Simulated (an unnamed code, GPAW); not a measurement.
# Optical response of a layer of SnI2 (model structure)

A sheet has no bulk dielectric constant, so the results for SnI2 (model structure) are given per area. The cell was made here by substitution or stacking, whether or not such a phase is known. The cell is first relaxed with the unnamed code.

Method: DFT, PBE, plane-wave PAW (GPAW data sets), scalar-relativistic, RPA, optical limit, in GPAW 26.7.0.

Most raw output is cut from this account.

## Step 1: The starting structure

The cell holds 3 atoms: 2 I and 1 Sn. Its edges and angles: a = 4.307 Å, b = 4.307 Å, c = 30.882 Å, α = 90.0°, β = 90.0°, γ = 120.0°. All Ge replaced by Sn in a single layer of GeI2. Vacuum lies along c. The height across the vacuum is the one that the program set for its solve, not the one typed.

## Step 2: Relaxation

Spectra hang on bond lengths, so the cell is first brought to its minimum.

This step: DFT, PBE, plane-wave PAW, default files, scalar-relativistic, relaxation (unnamed code).

File input.yaml:

```yaml
crystal:
  lattice:
    - [4.3074447241, 0.0, 0.0]
    - [-2.153722362, 3.7303565565, 0.0]
    - [0.0, 0.0, 19.395]
  atoms:
    - { symbol: I, position: [0.0, 0.0, 0.59128295] }
    - { symbol: I, position: [0.6666666667, 0.3333333333, 0.40871705] }
    - { symbol: Sn, position: [0.3333333333, 0.6666666667, 0.5] }
  periodic: [true, true, false]
kpoints:
  mp_grid: { grid: [6, 6, 1] }
scf:
  occupations: { method: fermi_dirac, width: 0.05 }
hamiltonian:
  xc: pbe
output:
  forces: true
  stress: true
relax:
  f_tol: 0.02
  max_steps: 50
  cell: {}
```

On the command line:

```console
> dft run input.yaml --threads 1 --pin off --max-ram 4096MiB --backend cpu --events-out ev --progress --plain --runs-dir out
```

Run time: 41 s. Hardware: 1 thread of Arm Neoverse V1, shared host; peak memory 0.65 GiB.

With the open boundary the program solves in a cell lengthened to 30.9 Å along the normal; volumes below are of that cell.

Relaxation path:

| step | energy less that of the first step (eV) | largest force component (eV/Å) | volume (Å³) |
| --- | --- | --- | --- |
| 1 | 0.0000 | 0.9520 | 496.22 |
| 2 | -0.2333 | 0.0282 | 509.61 |
| 3 | -0.2614 | 0.0252 | 525.09 |
| 4 | -0.2853 | 0.0080 | 556.24 |
| 5 | -0.2856 | 0.0019 | 560.42 |
| 6* | -0.2872 | 0.0024 | 560.42 |

Relaxation steps marked * repeat the geometry before them on a plane-wave basis chosen anew for their cell, so energy and pressure can jump there.

The run keeps the 12 symmetry operations that it works with, so distortions that break them were not tested.

| cell as run | before | after | change |
| --- | --- | --- | --- |
| a (Å) | 4.307 | 4.578 | +6.3 % |
| b (Å) | 4.307 | 4.578 | +6.3 % |

The atoms that moved most (Å, along periodic axes as changes of fractional coordinates times the final cell, across vacuum about the mean position):

| atom | dx | dy | dz | length |
| --- | --- | --- | --- | --- |
| I2 | 0.000 | 0.000 | -0.074 | 0.074 |
| I1 | 0.000 | 0.000 | 0.074 | 0.074 |

The relaxed structure:

```xyz
3
Lattice="4.5776 0.0000 0.0000 -2.2888 3.9643 0.0000 0.0000 0.0000 30.8817" Properties=species:S:1:pos:R:3
I     0.0000    0.0000   11.5423
I     2.2888    1.3214    7.8527
Sn    0.0000    2.6429    9.6975
```

The relaxation ends with a largest force component of 0.0024 eV/Å.

## Step 3: Ground state

First the ground state: is it a metal or has it a gap?

This step: DFT, PBE, plane-wave PAW (GPAW data sets), scalar-relativistic, ground state (GPAW 26.7.0).

The cell differs from the one that the last finished run ended in (c 30.882 → 19.395 Å).

File gs.py:

```python
from ase import Atoms
from ase.dft.bandgap import bandgap
from gpaw import GPAW, PW, FermiDirac

atoms = Atoms(['I', 'I', 'Sn'],
              cell=[[4.577613869233, 0.000000000000, 0.000000000000],
                    [-2.288806934616, 3.964329899472, 0.000000000000],
                    [0.000000000000, 0.000000000000, 19.395000000000]],
              scaled_positions=[[0.000000000000, 0.000000000000, 0.595118422800],
                                [0.666666666667, 0.333333333333, 0.404881577200],
                                [0.333333333333, 0.666666666667, 0.500000000000]],
              pbc=[True, True, False])
atoms.calc = GPAW(mode=PW(400), xc='PBE', kpts={'size': (6, 6, 1), 'gamma': True},
                  occupations=FermiDirac(0.05), maxiter=150, txt='gs.txt')
print('energy (eV)', atoms.get_potential_energy())
print('Fermi level (eV)', atoms.calc.get_fermi_level())
print('valence electrons', atoms.calc.get_number_of_electrons())
print('gap (eV)', bandgap(atoms.calc, output=None)[0])
print('direct gap (eV)', bandgap(atoms.calc, direct=True, output=None)[0])
atoms.calc.write('gs.gpw')
```

On the command line:

```console
> OMP_NUM_THREADS=1 python gs.py
```

Numbers from this step:

```
energy                 : -8.515 eV
Fermi energy           : -1.944 eV
gap on the k-mesh      : 2.072 eV
direct gap on the mesh : 2.439 eV
electrons              : 28
```

There is a gap, 2.07 eV on this mesh (points off the mesh can give less), so no carriers' term is needed.

## Step 4: Bands for the response

The response needs many more empty bands than the density does.

This step: DFT, PBE, plane-wave PAW (GPAW data sets), scalar-relativistic, bands at fixed density (GPAW 26.7.0).

File nscf.py:

```python
from ase.dft.bandgap import bandgap
from gpaw import GPAW, FermiDirac

calc = GPAW('gs.gpw').fixed_density(kpts={'size': (18, 18, 1), 'gamma': True}, nbands=70, convergence={'bands': 64},
                                    occupations=FermiDirac(0.001), txt='nscf.txt')
print('gap (eV)', bandgap(calc, output=None)[0])
print('direct gap (eV)', bandgap(calc, direct=True, output=None)[0])
print('top band over the Fermi level (eV)', min(calc.get_eigenvalues(kpt=k)[63] for k in range(len(calc.get_ibz_k_points()))) - calc.get_fermi_level())
calc.write('full.gpw', mode='all')
```

On the command line:

```console
> OMP_NUM_THREADS=1 python nscf.py
```

This step gave:

```
gap on the k-mesh      : 2.045 eV
direct gap on the mesh : 2.435 eV
```

## Step 5: Dielectric function, RPA

Transitions between filled and empty bands, summed over the zone, give the optical response, so mesh, band count and broadening shape it.

The induced potential is part of this response.

This step: DFT, PBE, plane-wave PAW (GPAW data sets), scalar-relativistic, RPA, optical limit (GPAW 26.7.0).

File df.py:

```python
from gpaw.response.df import DielectricFunction

df = DielectricFunction('full.gpw', frequencies={'type': 'nonlinear', 'domega0': 0.03, 'omega2': 8},
                        ecut=50,
                        eta=0.15,
                        nbands=64,
                        truncation='2D',
                        txt='df.txt')
for direction in ['x', 'z']:
    df.get_polarizability(xc='RPA', direction=direction, filename=f'df_{direction}.csv')
```

On the command line:

```console
> OMP_NUM_THREADS=1 python df.py
```

Numbers from this step:

| Item | Value |
| --- | --- |
| static polarisability along x | 3.004 Å |
| strongest absorbance peak | 3.947 eV |
| peak absorbance | 17.02 % |

Values under the direct gap are tails of Lorentzian lines. Table of absorbance of the free sheet, E ∥ x by photon energy; read off at these points:

| photon energy (eV) | absorbance of the free sheet, E ∥ x (%) |
| --- | --- |
| 0.00 | 0 |
| 0.50 | 0.00877 |
| 1.00 | 0.0396 |
| 1.50 | 0.112 |
| 2.00 | 0.301 |
| 2.50 | 1.28 |
| 3.00 | 5.73 |
| 3.50 | 11.6 |
| 3.94 | 17.0 |
| 4.00 | 16.8 |
| 4.50 | 10.5 |
| 5.00 | 11.8 |
| 5.12 | 12.5 |
| 5.50 | 4.78 |
| 6.00 | 3.72 |
| 6.50 | 2.62 |
| 7.00 | 3.31 |
| 7.50 | 6.62 |
| 7.91 | 7.03 |
| 8.00 | 6.83 |
| 8.50 | 5.94 |
| 9.00 | 5.25 |
| 9.50 | 5.44 |
| 10.00 | 5.29 |
| 10.50 | 7.34 |
| 11.00 | 5.75 |
| 11.50 | 4.37 |
| 12.00 | 4.29 |
| 12.50 | 3.86 |
| 13.00 | 3.45 |
| 13.50 | 3.16 |
| 14.00 | 2.78 |
| 14.50 | 2.70 |
| 15.00 | 2.69 |
| 15.50 | 2.69 |
| 16.00 | 3.85 |

The Im polarisability per area has structure finer than the step of the table below, so its rows give means over 0.5 eV, whole bins alone (the curve runs from 0 to 16.4 eV). Peaks (eV: height): E ∥ x 3.94: 8.27; E ∥ z 7.10: 0.375, 10.45: 0.414, 14.77: 0.918.

Values under the direct gap are tails of Lorentzian lines. Im polarisability per area against photon energy; means over each step:

| photon energy (eV) | E ∥ x (Å) | E ∥ z (Å) |
| --- | --- | --- |
| 0.5 | 0.0278 | 4.2e-4 |
| 1.0 | 0.0629 | 8.7e-4 |
| 1.5 | 0.120 | 0.00140 |
| 2.0 | 0.249 | 0.00226 |
| 2.5 | 0.878 | 0.00551 |
| 3.0 | 3.23 | 0.00649 |
| 3.5 | 6.09 | 0.00866 |
| 4.0 | 7.52 | 0.0140 |
| 4.5 | 4.45 | 0.0210 |
| 5.0 | 4.15 | 0.0172 |
| 5.5 | 1.74 | 0.0238 |
| 6.0 | 0.968 | 0.0411 |
| 6.5 | 0.700 | 0.0822 |
| 7.0 | 0.803 | 0.278 |
| 7.5 | 1.38 | 0.199 |
| 8.0 | 1.42 | 0.227 |
| 8.5 | 1.16 | 0.172 |
| 9.0 | 0.978 | 0.170 |
| 9.5 | 0.946 | 0.206 |
| 10.0 | 0.906 | 0.309 |
| 10.5 | 1.10 | 0.379 |
| 11.0 | 0.860 | 0.262 |
| 11.5 | 0.644 | 0.343 |
| 12.0 | 0.585 | 0.395 |
| 12.5 | 0.493 | 0.544 |
| 13.0 | 0.429 | 0.585 |
| 13.5 | 0.383 | 0.673 |
| 14.0 | 0.330 | 0.825 |
| 14.5 | 0.303 | 0.890 |
| 15.0 | 0.289 | 0.875 |
| 15.5 | 0.297 | 0.834 |
| 16.0 | 0.389 | 0.774 |

The Re polarisability per area by photon energy:

| photon energy (eV) | E ∥ x (Å) | E ∥ z (Å) |
| --- | --- | --- |
| 0.0 | 3.00 | 0.429 |
| 0.5 | 3.05 | 0.429 |
| 1.0 | 3.19 | 0.431 |
| 1.5 | 3.48 | 0.435 |
| 2.0 | 4.03 | 0.441 |
| 2.5 | 5.19 | 0.448 |
| 3.0 | 6.42 | 0.455 |
| 3.5 | 4.73 | 0.466 |
| 4.0 | 0.177 | 0.481 |
| 4.5 | -1.25 | 0.489 |
| 5.0 | -1.34 | 0.507 |
| 5.5 | -2.66 | 0.544 |
| 6.0 | -1.34 | 0.572 |
| 6.5 | -0.690 | 0.652 |
| 7.0 | -0.0776 | 0.687 |
| 7.5 | -0.00537 | 0.513 |
| 8.0 | -0.460 | 0.514 |
| 8.5 | -0.595 | 0.516 |
| 9.0 | -0.474 | 0.557 |
| 9.5 | -0.415 | 0.620 |
| 10.0 | -0.397 | 0.655 |
| 10.5 | -0.440 | 0.525 |
| 11.0 | -0.713 | 0.568 |
| 11.5 | -0.615 | 0.643 |
| 12.0 | -0.624 | 0.684 |
| 12.5 | -0.547 | 0.685 |
| 13.0 | -0.510 | 0.612 |
| 13.5 | -0.447 | 0.612 |
| 14.0 | -0.426 | 0.563 |
| 14.5 | -0.359 | 0.394 |
| 15.0 | -0.310 | 0.245 |
| 15.5 | -0.206 | 0.150 |
| 16.0 | -0.227 | 0.130 |

## Step 6: Summary of results

* static polarisability along x: 3.00 Å
* strongest absorbance peak: 3.95 eV
* peak absorbance: 17.0 %

**Reading.** At this level (PBE, RPA) the SnI2 sheet has a static in-plane polarisability of 3.00 Å and absorbs 0.5 % of green light at normal incidence. In the base run the highest peak of the absorbance is 17.0 % of normally incident light, at 3.95 eV (E ∥ x, up to 16 eV). On the mesh the gap is 2.05 eV and the least direct gap 2.43 eV, so on this mesh the band edges lie at different points. Excitons and phonon-assisted transitions are missing; PBE gaps are as a rule too small, which pulls the onset down and the polarisability up. Spin-orbit coupling is left out although heavy atoms are present. The sum runs over mesh points, so small or evenly spaced maxima can still be ripples of the mesh. The curves end at 16 eV, about where the summed bands run out. GPAW gives the polarisability directly, with the Coulomb interaction cut off across the sheet.

[Machine, clock and banner lines and Python warnings are left out of the logs.]

[Logs are printed without paths, hosts, clocks, repeated set-up lines and the standing remarks that a program may print on its own settings, such as how far it seeks lower states.]

[Hosts, paths, dates, database ids (printed as entryN), source tags and the programs' standing remarks are cut or masked in the printed files.]
